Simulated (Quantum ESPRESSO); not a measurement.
## Magnetic state of RbFeF3 from several starts

Does RbFeF3 prefer parallel or opposed moments, or none?

Method: PBEsol; plane waves with GBRV 1.5 PBEsol potentials, no spin-orbit coupling, in Quantum ESPRESSO 7.5.

### Step 1. The starting structure

Symmetry: Pm-3m, No. 221, cubic system. Conventional cell: a = 4.221 Å, b = 4.221 Å, c = 4.221 Å, α = 90.00°, β = 90.00°, γ = 90.00°. Rb has 12 F at 2.98 Å nearest. Nearest to Fe lie 6 F at 2.11 Å. Nearest to F lie 2 Fe at 2.11 Å and 4 Rb at 2.98 Å. Farther neighbours and most contacts between anions are not listed.

The cell comes from Materials Project 2023-11-01, a database of computed structures, and need not be the stable phase.

### Step 2. Start 1: ferro +

The signs are those of the starting moments on the seeded atoms, the atoms that are given a moment.

pw.in reads:

```
&CONTROL
  calculation = 'scf'
  prefix = 'pwscf'
  outdir = './tmp'
  pseudo_dir = './pseudo'
  disk_io = 'nowf'
/
&SYSTEM
  ibrav = 0
  nat = 5
  ntyp = 3
  ecutwfc = 40
  ecutrho = 280
  nbnd = 34
  occupations = 'smearing'
  smearing = 'fd'
  degauss = 0.00367493
  nspin = 2
  starting_magnetization(1) = 0
  starting_magnetization(2) = 0.25
  starting_magnetization(3) = 0
/
&ELECTRONS
  conv_thr = 1d-08
  electron_maxstep = 150
  mixing_beta = 0.3
/
ATOMIC_SPECIES
Rb     85.4678 rb_pbesol_v1.uspp.F.UPF
Fe     55.8450 fe_pbesol_v1.5.uspp.F.UPF
F      18.9984 f_pbesol_v1.4.uspp.F.UPF
CELL_PARAMETERS angstrom
   4.2206950000    0.0000000000    0.0000000000
   0.0000000000    4.2206950000    0.0000000000
   0.0000000000    0.0000000000    4.2206950000
ATOMIC_POSITIONS crystal
Rb      0.0000000000    0.0000000000    0.0000000000
Fe      0.5000000000    0.5000000000    0.5000000000
F       0.0000000000    0.5000000000    0.5000000000
F       0.5000000000    0.0000000000    0.5000000000
F       0.5000000000    0.5000000000    0.0000000000
K_POINTS automatic
6 6 6 0 0 0
```

Started as:

```sh
OMP_NUM_THREADS=1 mpirun -n 4 pw.x -nk 4 -in pw.in > pw.out
```

The program printed:

```text
Program PWSCF v.7.5 starts

     Message from routine setup:
     using ibrav=0 with symmetry is DISCOURAGED, use correct ibrav instead

     K-points division:     npool     =       4
     Subspace diagonalization in iterative solution of the eigenvalue problem:

     G-vector sticks info
     --------------------
     sticks:   dense  smooth     PW     G-vecs:    dense   smooth      PW
     Sum        1425     805    241                40243    17269    2945

     Using Slab Decomposition

     bravais-lattice index     =            0
     lattice parameter (alat)  =       7.9760  a.u.
     unit-cell volume          =     507.3977 (a.u.)^3
     number of atoms/cell      =            5
     number of atomic types    =            3
     number of electrons       =        46.00
     number of Kohn-Sham states=           34
     kinetic-energy cutoff     =      40.0000  Ry
     charge density cutoff     =     280.0000  Ry
     scf convergence threshold =      1.0E-08
     mixing beta               =       0.3000
     number of iterations used =            8  plain     mixing
     Exchange-correlation= SLA  PW   PSX  PSC
                           (   1   4  10   8   0   0   0)

     celldm(1)=   7.975958  celldm(2)=   0.000000  celldm(3)=   0.000000
     celldm(4)=   0.000000  celldm(5)=   0.000000  celldm(6)=   0.000000

     crystal axes: (cart. coord. in units of alat)
               a(1) = (   1.000000   0.000000   0.000000 )
               a(2) = (   0.000000   1.000000   0.000000 )
               a(3) = (   0.000000   0.000000   1.000000 )

     reciprocal axes: (cart. coord. in units 2 pi/alat)
               b(1) = (  1.000000  0.000000  0.000000 )
               b(2) = (  0.000000  1.000000  0.000000 )
               b(3) = (  0.000000  0.000000  1.000000 )

     PseudoPot. # 1 for Rb read from file:
     rb_pbesol_v1.uspp.F.UPF
     Pseudo is Ultrasoft + core correction, Zval =  9.0
     Generated by new atomic code, or converted to UPF format
     Using radial grid of  881 points,  6 beta functions with:
                l(1) =   0
                l(2) =   0
                l(3) =   1
                l(4) =   1
                l(5) =   2
                l(6) =   2
     Q(r) pseudized with  8 coefficients,  rinner =    1.900   1.900   1.900
                                                       1.900   1.900

     PseudoPot. # 2 for Fe read from file:
     fe_pbesol_v1.5.uspp.F.UPF
     Pseudo is Ultrasoft + core correction, Zval = 16.0
     Generated by new atomic code, or converted to UPF format
     Using radial grid of  861 points,  6 beta functions with:
                l(1) =   0
                l(2) =   0
                l(3) =   1
                l(4) =   1
                l(5) =   2
                l(6) =   2
     Q(r) pseudized with  8 coefficients,  rinner =    1.000   1.000   1.000
                                                       1.000   1.000

     PseudoPot. # 3 for F  read from file:
     f_pbesol_v1.4.uspp.F.UPF
     Pseudo is Ultrasoft, Zval =  7.0
     Generated by new atomic code, or converted to UPF format
     Using radial grid of  799 points,  4 beta functions with:
                l(1) =   0
                l(2) =   0
                l(3) =   1
                l(4) =   1
     Q(r) pseudized with  8 coefficients,  rinner =    0.950   0.950   0.950

     atomic species   valence    mass     pseudopotential
     Rb                9.00    85.46780     Rb( 1.00)
     Fe               16.00    55.84500     Fe( 1.00)
     F                 7.00    18.99840     F ( 1.00)

     Starting magnetic structure
     atomic species   magnetization
     Rb              0.000
     Fe              0.250
     F               0.000

     48 Sym. Ops., with inversion, found

   Cartesian axes

     site n.     atom                  positions (alat units)
         1        Rb     tau(   1) = (   0.0000000   0.0000000   0.0000000  )
         2        Fe     tau(   2) = (   0.5000000   0.5000000   0.5000000  )
         3        F      tau(   3) = (   0.0000000   0.5000000   0.5000000  )
         4        F      tau(   4) = (   0.5000000   0.0000000   0.5000000  )
         5        F      tau(   5) = (   0.5000000   0.5000000   0.0000000  )

     number of k points=    20  Fermi-Dirac smearing, width (Ry)=  0.0037
                       cart. coord. in units 2pi/alat
        k(    1) = (   0.0000000   0.0000000   0.0000000), wk =   0.0046296
        k(    2) = (   0.0000000   0.0000000   0.1666667), wk =   0.0277778
        k(    3) = (   0.0000000   0.0000000   0.3333333), wk =   0.0277778
        k(    4) = (   0.0000000   0.0000000  -0.5000000), wk =   0.0138889
        k(    5) = (   0.0000000   0.1666667   0.1666667), wk =   0.0555556
        [... 15 further k-points ...]

     Dense  grid:    40243 G-vectors     FFT dimensions: (  45,  45,  45)

     Smooth grid:    17269 G-vectors     FFT dimensions: (  36,  36,  36)

     Check: negative core charge=   -0.000019
     Generating pointlists ...
     new r_m :   0.2917 (alat units)  2.3264 (a.u.) for type    1
     new r_m :   0.2063 (alat units)  1.6450 (a.u.) for type    2
     new r_m :   0.2063 (alat units)  1.6450 (a.u.) for type    3

     Initial potential from superposition of free atoms

     starting charge      44.4942, renormalised to      46.0000

     negative rho (up, down):  3.595E-02 3.595E-02
     Starting wfcs are   35 randomized atomic wfcs

     Self-consistent Calculation

     iteration #  1     ecut=    40.00 Ry     beta= 0.30
     Davidson diagonalization with overlap
     ethr =  1.00E-02,  avg # of iterations =  4.1

     Threshold (ethr) on eigenvalues was too large:
     Diagonalizing with lowered threshold

     Davidson diagonalization with overlap
     ethr =  2.61E-04,  avg # of iterations =  2.7

     negative rho (up, down):  3.525E-02 3.526E-02

     total energy              =    -449.20860173 Ry
     estimated scf accuracy    <       0.12809147 Ry

     total magnetization       =     4.00 Bohr mag/cell
     absolute magnetization    =     4.00 Bohr mag/cell

     iteration #  2     ecut=    40.00 Ry     beta= 0.30
     Davidson diagonalization with overlap
     ethr =  2.78E-04,  avg # of iterations =  2.1

     negative rho (up, down):  3.485E-02 3.485E-02

     total energy              =    -449.20753964 Ry
     estimated scf accuracy    <       0.03776217 Ry

     total magnetization       =     4.00 Bohr mag/cell
     absolute magnetization    =     4.00 Bohr mag/cell

     iteration #  3     ecut=    40.00 Ry     beta= 0.30
     Davidson diagonalization with overlap
     ethr =  8.21E-05,  avg # of iterations =  3.0

     negative rho (up, down):  3.489E-02 3.488E-02

     total energy              =    -449.21161721 Ry
     estimated scf accuracy    <       0.00581264 Ry

     total magnetization       =     4.00 Bohr mag/cell
     absolute magnetization    =     4.01 Bohr mag/cell

     [... further iterations left out ...]

     iteration #  7     ecut=    40.00 Ry     beta= 0.30
     Davidson diagonalization with overlap
     ethr =  1.34E-08,  avg # of iterations =  2.0

     negative rho (up, down):  3.498E-02 3.498E-02

     total energy              =    -449.21257491 Ry
     estimated scf accuracy    <       0.00000180 Ry

     total magnetization       =     4.00 Bohr mag/cell
     absolute magnetization    =     4.02 Bohr mag/cell

     iteration #  8     ecut=    40.00 Ry     beta= 0.30
     Davidson diagonalization with overlap
     ethr =  3.92E-09,  avg # of iterations =  2.0

     negative rho (up, down):  3.498E-02 3.498E-02

     total energy              =    -449.21257584 Ry
     estimated scf accuracy    <       0.00000016 Ry

     total magnetization       =     4.00 Bohr mag/cell
     absolute magnetization    =     4.02 Bohr mag/cell

     iteration #  9     ecut=    40.00 Ry     beta= 0.30
     Davidson diagonalization with overlap
     ethr =  3.38E-10,  avg # of iterations =  2.1

     negative rho (up, down):  3.498E-02 3.498E-02

     total energy              =    -449.21257610 Ry
     estimated scf accuracy    <       0.00000004 Ry

     total magnetization       =     4.00 Bohr mag/cell
     absolute magnetization    =     4.02 Bohr mag/cell

     iteration # 10     ecut=    40.00 Ry     beta= 0.30
     Davidson diagonalization with overlap
     ethr =  9.47E-11,  avg # of iterations =  2.1

     negative rho (up, down):  3.498E-02 3.498E-02

     Magnetic moment per site  (integrated on atomic sphere of radius R)
     atom   1 (R=0.292)  charge=  7.3323  magn= -0.0015
     atom   2 (R=0.206)  charge= 13.4183  magn=  3.4483
     atom   3 (R=0.206)  charge=  6.6740  magn=  0.0858
     atom   4 (R=0.206)  charge=  6.6740  magn=  0.0858
     atom   5 (R=0.206)  charge=  6.6740  magn=  0.0858

     End of self-consistent calculation

     [... lines left out ...]
     the Fermi energy is     7.8922 ev

!    total energy              =    -449.21257630 Ry
     estimated scf accuracy    <          3.0E-09 Ry
     smearing contrib. (-TS)   =      -0.00279237 Ry
     internal energy E=F+TS    =    -449.20978393 Ry

     The total energy is F=E-TS. E is the sum of the following terms:
     one-electron contribution =    -285.31976928 Ry
     hartree contribution      =     164.07484298 Ry
     xc contribution           =     -69.67229648 Ry
     ewald contribution        =    -258.29256115 Ry

     total magnetization       =     4.00 Bohr mag/cell
     absolute magnetization    =     4.02 Bohr mag/cell

     convergence has been achieved in  10 iterations

=------------------------------------------------------------------------------=
   JOB DONE.
=------------------------------------------------------------------------------=
```

It took 12 s on 4 MPI ranks of Intel Xeon Platinum 8488C (Sapphire Rapids), shared host; peak memory 0.48 GiB; 48 s of CPU time.

Spin moment in the atom's sphere by atom:

| atom | spin moment in the atom's sphere (μB) |
| --- | --- |
| Rb1 | 0.00 |
| Fe2 | 3.45 |
| F3 | 0.09 |
| F4 | 0.09 |
| F5 | 0.09 |

Read from the output:

* smearing term TS: 0.03799 eV
* magnetization: 4 μB
* absolute magnetization: 4.022 μB
* final state: ferromagnetic

### Step 3. Start 2: antiferro q=(1/2,1/2,1/2) +−

This order needs a doubled cell of 10 atoms. The wavevector q is in fractions of the reciprocal vectors of the crystal's primitive cell, as the cells of these inputs are built from it; moments change sign between cells as cos(2π q·R).

pw.in reads:

```
&CONTROL
  calculation = 'scf'
  prefix = 'pwscf'
  outdir = './tmp'
  pseudo_dir = './pseudo'
  disk_io = 'nowf'
/
&SYSTEM
  ibrav = 0
  nat = 10
  ntyp = 4
  ecutwfc = 40
  ecutrho = 280
  nbnd = 60
  occupations = 'smearing'
  smearing = 'fd'
  degauss = 0.00367493
  nspin = 2
  starting_magnetization(1) = 0
  starting_magnetization(2) = 0.25
  starting_magnetization(3) = -0.25
  starting_magnetization(4) = 0
/
&ELECTRONS
  conv_thr = 2d-08
  electron_maxstep = 150
  mixing_beta = 0.3
/
ATOMIC_SPECIES
Rb     85.4678 rb_pbesol_v1.uspp.F.UPF
Fe1    55.8450 fe_pbesol_v1.5.uspp.F.UPF
Fe2    55.8450 fe_pbesol_v1.5.uspp.F.UPF
F      18.9984 f_pbesol_v1.4.uspp.F.UPF
CELL_PARAMETERS angstrom
   8.4413900000    0.0000000000    0.0000000000
   4.2206950000    4.2206950000    0.0000000000
   4.2206950000    0.0000000000    4.2206950000
ATOMIC_POSITIONS crystal
Rb      0.0000000000    0.0000000000    0.0000000000
Rb      0.5000000000    0.0000000000    0.0000000000
Fe1     0.7500000000    0.5000000000    0.5000000000
Fe2     0.2500000000    0.5000000000    0.5000000000
F       0.5000000000    0.5000000000    0.5000000000
F       0.0000000000    0.5000000000    0.5000000000
F       0.0000000000    0.0000000000    0.5000000000
F       0.5000000000    0.0000000000    0.5000000000
F       0.0000000000    0.5000000000    0.0000000000
F       0.5000000000    0.5000000000    0.0000000000
K_POINTS automatic
3 6 6 0 0 0
```

The program printed:

```text
[banner, memory and clock lines left out]
Program PWSCF v.7.5 starts

     Message from routine setup:
     using ibrav=0 with symmetry is DISCOURAGED, use correct ibrav instead

     bravais-lattice index     =            0
     lattice parameter (alat)  =      15.9519  a.u.
     unit-cell volume          =    1014.7954 (a.u.)^3
     number of atoms/cell      =           10
     number of atomic types    =            4
     number of electrons       =        92.00
     number of Kohn-Sham states=           60
     kinetic-energy cutoff     =      40.0000  Ry
     charge density cutoff     =     280.0000  Ry
     scf convergence threshold =      2.0E-08
     mixing beta               =       0.3000
     number of iterations used =            8  plain     mixing
     Exchange-correlation= SLA  PW   PSX  PSC
                           (   1   4  10   8   0   0   0)

     celldm(1)=  15.951915  celldm(2)=   0.000000  celldm(3)=   0.000000
     celldm(4)=   0.000000  celldm(5)=   0.000000  celldm(6)=   0.000000

     crystal axes: (cart. coord. in units of alat)
               a(1) = (   1.000000   0.000000   0.000000 )
               a(2) = (   0.500000   0.500000   0.000000 )
               a(3) = (   0.500000   0.000000   0.500000 )

     reciprocal axes: (cart. coord. in units 2 pi/alat)
               b(1) = (  1.000000 -1.000000 -1.000000 )
               b(2) = (  0.000000  2.000000  0.000000 )
               b(3) = (  0.000000  0.000000  2.000000 )

     PseudoPot. # 1 for Rb read from file:
     rb_pbesol_v1.uspp.F.UPF
     Pseudo is Ultrasoft + core correction, Zval =  9.0

     PseudoPot. # 2 for Fe read from file:
     fe_pbesol_v1.5.uspp.F.UPF
     Pseudo is Ultrasoft + core correction, Zval = 16.0

     PseudoPot. # 3 for Fe read from file:
     fe_pbesol_v1.5.uspp.F.UPF
     Pseudo is Ultrasoft + core correction, Zval = 16.0

     PseudoPot. # 4 for F  read from file:
     f_pbesol_v1.4.uspp.F.UPF
     Pseudo is Ultrasoft, Zval =  7.0

     atomic species   valence    mass     pseudopotential
     Rb                9.00    85.46780     Rb( 1.00)
     Fe1              16.00    55.84500     Fe( 1.00)
     Fe2              16.00    55.84500     Fe( 1.00)
     F                 7.00    18.99840     F ( 1.00)

     Starting magnetic structure
     atomic species   magnetization
     Rb              0.000
     Fe1             0.250
     Fe2            -0.250
     F               0.000

     48 Sym. Ops., with inversion, found (24 have fractional translation)

   Cartesian axes

     site n.     atom                  positions (alat units)
         1        Rb     tau(   1) = (   0.0000000   0.0000000   0.0000000  )
         2        Rb     tau(   2) = (   0.5000000   0.0000000   0.0000000  )
         3        Fe1    tau(   3) = (   1.2500000   0.2500000   0.2500000  )
         4        Fe2    tau(   4) = (   0.7500000   0.2500000   0.2500000  )
         5        F      tau(   5) = (   1.0000000   0.2500000   0.2500000  )
         6        F      tau(   6) = (   0.5000000   0.2500000   0.2500000  )
         7        F      tau(   7) = (   0.2500000   0.0000000   0.2500000  )
         8        F      tau(   8) = (   0.7500000   0.0000000   0.2500000  )
         9        F      tau(   9) = (   0.2500000   0.2500000   0.0000000  )
        10        F      tau(  10) = (   0.7500000   0.2500000   0.0000000  )

     number of k points=    10  Fermi-Dirac smearing, width (Ry)=  0.0037
                       cart. coord. in units 2pi/alat
        k(    1) = (   0.0000000   0.0000000   0.0000000), wk =   0.0092593
        k(    2) = (   0.0000000   0.0000000   0.3333333), wk =   0.0555556
        k(    3) = (   0.0000000   0.0000000   0.6666667), wk =   0.0555556
        k(    4) = (   0.0000000   0.0000000  -1.0000000), wk =   0.0277778
        k(    5) = (   0.0000000   0.3333333   0.3333333), wk =   0.1111111
        [... 5 further k-points ...]

     Dense  grid:    80251 G-vectors     FFT dimensions: (  90,  64,  64)

     Smooth grid:    34621 G-vectors     FFT dimensions: (  72,  45,  45)

     Check: negative core charge=   -0.000019
     Generating pointlists ...
     new r_m :   0.1458 (alat units)  2.3264 (a.u.) for type    1
     new r_m :   0.1031 (alat units)  1.6450 (a.u.) for type    2
     new r_m :   0.1031 (alat units)  1.6450 (a.u.) for type    3
     new r_m :   0.1031 (alat units)  1.6450 (a.u.) for type    4

     Initial potential from superposition of free atoms

     starting charge      88.9885, renormalised to      92.0000

     negative rho (up, down):  7.061E-02 7.061E-02
     Starting wfcs are   70 randomized atomic wfcs

     Self-consistent Calculation

     iteration #  1     ecut=    40.00 Ry     beta= 0.30
     Davidson diagonalization with overlap
     ethr =  1.00E-02,  avg # of iterations =  2.1

     Threshold (ethr) on eigenvalues was too large:
     Diagonalizing with lowered threshold

     Davidson diagonalization with overlap
     ethr =  2.48E-04,  avg # of iterations =  2.8

     negative rho (up, down):  6.926E-02 6.926E-02

     total energy              =    -898.41619086 Ry
     estimated scf accuracy    <       0.24755275 Ry

     total magnetization       =    -0.00 Bohr mag/cell
     absolute magnetization    =     7.43 Bohr mag/cell

     iteration #  2     ecut=    40.00 Ry     beta= 0.30
     Davidson diagonalization with overlap
     ethr =  2.69E-04,  avg # of iterations =  3.1

     negative rho (up, down):  6.845E-02 6.845E-02

     total energy              =    -898.40906429 Ry
     estimated scf accuracy    <       0.07558006 Ry

     total magnetization       =     0.00 Bohr mag/cell
     absolute magnetization    =     7.41 Bohr mag/cell

     [... further iterations left out ...]

     iteration # 14     ecut=    40.00 Ry     beta= 0.30
     Davidson diagonalization with overlap
     ethr =  5.79E-10,  avg # of iterations =  1.2

     negative rho (up, down):  6.874E-02 6.874E-02

     total energy              =    -898.41999029 Ry
     estimated scf accuracy    <       0.00000120 Ry

     total magnetization       =     0.00 Bohr mag/cell
     absolute magnetization    =     7.49 Bohr mag/cell

     iteration # 15     ecut=    40.00 Ry     beta= 0.30
     Davidson diagonalization with overlap
     ethr =  5.79E-10,  avg # of iterations =  1.0

     negative rho (up, down):  6.874E-02 6.874E-02

     Magnetic moment per site  (integrated on atomic sphere of radius R)
     atom   1 (R=0.146)  charge=  7.3320  magn=  0.0000
     atom   2 (R=0.146)  charge=  7.3320  magn=  0.0000
     atom   3 (R=0.103)  charge= 13.4280  magn=  3.3746
     atom   4 (R=0.103)  charge= 13.4281  magn= -3.3745
     atom   5 (R=0.103)  charge=  6.6740  magn=  0.0000
     atom   6 (R=0.103)  charge=  6.6740  magn=  0.0000
     atom   7 (R=0.103)  charge=  6.6741  magn=  0.0000
     atom   8 (R=0.103)  charge=  6.6741  magn=  0.0000
     atom   9 (R=0.103)  charge=  6.6741  magn=  0.0000
     atom  10 (R=0.103)  charge=  6.6741  magn=  0.0000

     End of self-consistent calculation

     [... lines left out ...]
     the Fermi energy is     7.9835 ev

!    total energy              =    -898.41999031 Ry
     estimated scf accuracy    <          6.6E-10 Ry
     smearing contrib. (-TS)   =      -0.01390609 Ry
     internal energy E=F+TS    =    -898.40608422 Ry

     The total energy is F=E-TS. E is the sum of the following terms:
     one-electron contribution =    -570.83652477 Ry
     hartree contribution      =     328.35236357 Ry
     xc contribution           =    -139.33680072 Ry
     ewald contribution        =    -516.58512230 Ry

     total magnetization       =     0.00 Bohr mag/cell
     absolute magnetization    =     7.49 Bohr mag/cell

     convergence has been achieved in  15 iterations
```

Elapsed: 46 s, on 4 MPI ranks; peak memory 0.9 GiB.

Spin moment in the atom's sphere by atom:

| atom | spin moment in the atom's sphere (μB) |
| --- | --- |
| Rb1 | 0.00 |
| Rb2 | 0.00 |
| Fe3 | 3.37 |
| Fe4 | -3.37 |
| F5 | 0.00 |
| F6 | 0.00 |
| F7 | 0.00 |
| F8 | 0.00 |
| F9 | 0.00 |
| F10 | 0.00 |

Read from the output:

```yaml
smearing_term_ts: 0.1892 eV
magnetization: 0 μB
absolute_magnetization: 7.486 μB
final_state: antiferromagnetic
```

(Part 1 of 2 ends here.)

[Logs and program files are shortened in this print: banners, set-up blocks, solver, clock and traceback lines can be left out without a mark of their own.]

[Logs are printed without paths, hosts, clocks, repeated set-up lines and the standing remarks that a program may print on its own settings, such as how far it seeks lower states.]

[Hosts, paths, dates, database ids (printed as entryN), source tags and the programs' standing remarks are cut or masked in the printed files.]

[Where a cell is said to come from a database of computed structures, the database is the Materials Project.]
